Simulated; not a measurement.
# GaP: B_T against temperature, fitted and tested on a withheld row

System: GaP, 1 Ga and 1 P in the cell, space group F-43m. Cell as run: a = 3.855, b = 3.855, c = 3.855 Å, angles 60.0, 60.0, 60.0°, 2 atoms. From the study “Quasi-harmonic thermodynamics of GaP (F-43m)”.

Method: DFT r2SCAN, scalar-relativistic, plane waves, PAW. Settings shared by all rows: cutoff 580 eV, 8×8×8 k-mesh, fixed occupations, menu sort level, 4×4×4 q-mesh. The program's warnings: phonon interpolation lacks quadrupole term and thermal expansion settings.

Quasi-harmonic; a, b, c are the run's own cell vectors.

Computed values, one withheld:

```csv
temperature (K),B_T (GPa)
0,86.56
50,86.53
100,86.34
150,86.01
200,85.61
250,85.17
298.15,84.73
300,84.71
350,84.24
400,83.77
450,83.29
500,82.80
550,82.32
600,81.83
650,81.34
700,?
750,80.36
800,79.87
```

**Question.** Choose a law, fit it, and give the withheld B_T (temperature = 700 K).

**Law.** Once most modes are excited, both the growth of the volume and the vibrations' own part of the curvature go almost in proportion to T, so B_T is close to a straight line. Only rows from 300 K up are used. In symbols, B_T = c0 + c1 τ, τ = T/100 K, with B_T in GPa.

**Fit.** Least squares on 10 rows: the means are 5.35 for τ and 82.453 for the value; the sums about the means are Sxx = 25.025 and Sxy = -24.2705. So c1 = Sxy/Sxx = -0.96985 and c0 = 82.453 − c1 × 5.35 = 87.6417.

```csv
temperature (K),τ,computed,fit,computed − fit
300,3,84.71,84.732,-0.022
350,3.5,84.24,84.247,-0.007
400,4,83.77,83.762,0.008
450,4.5,83.29,83.277,0.013
500,5,82.80,82.792,0.008
550,5.5,82.32,82.308,0.012
600,6,81.83,81.823,0.007
650,6.5,81.34,81.338,0.002
750,7.5,80.36,80.368,-0.008
800,8,79.87,79.883,-0.013
```

The modulus falls by 0.97 GPa for each 100 K, 1.1 % of its value at 300 K.

**Prediction.** At temperature = 700 K, τ = 7, so the law predicts 80.853 GPa. The computed value is 80.85 GPa, within one unit of its last digit of the prediction. The row lies between fitted rows, so this is an interpolation. The miss is of the size of the rounding of the printed values.

The run (DFPT phonons and thermal expansion, r2SCAN, GaP, 2 atoms, k-mesh 8×8×8, cutoff 580 eV, q-mesh 4×4×4) took 38 min on 4 threads of Arm Neoverse V2, shared host.

[Logs are printed without paths, hosts, clocks, repeated set-up lines and the standing remarks that a program may print on its own settings, such as how far it seeks lower states.]

[Hosts, paths, dates, database ids (printed as entryN), source tags and the programs' standing remarks are cut or masked in the printed files.]

[A step with changed settings may run another functional than the one named; its input shows which.]

[Pressures of single members of a volume series are the stress at the run's cutoff; with an incomplete basis they can lie off −dE/dV of the same runs, and they are not shown converged.]
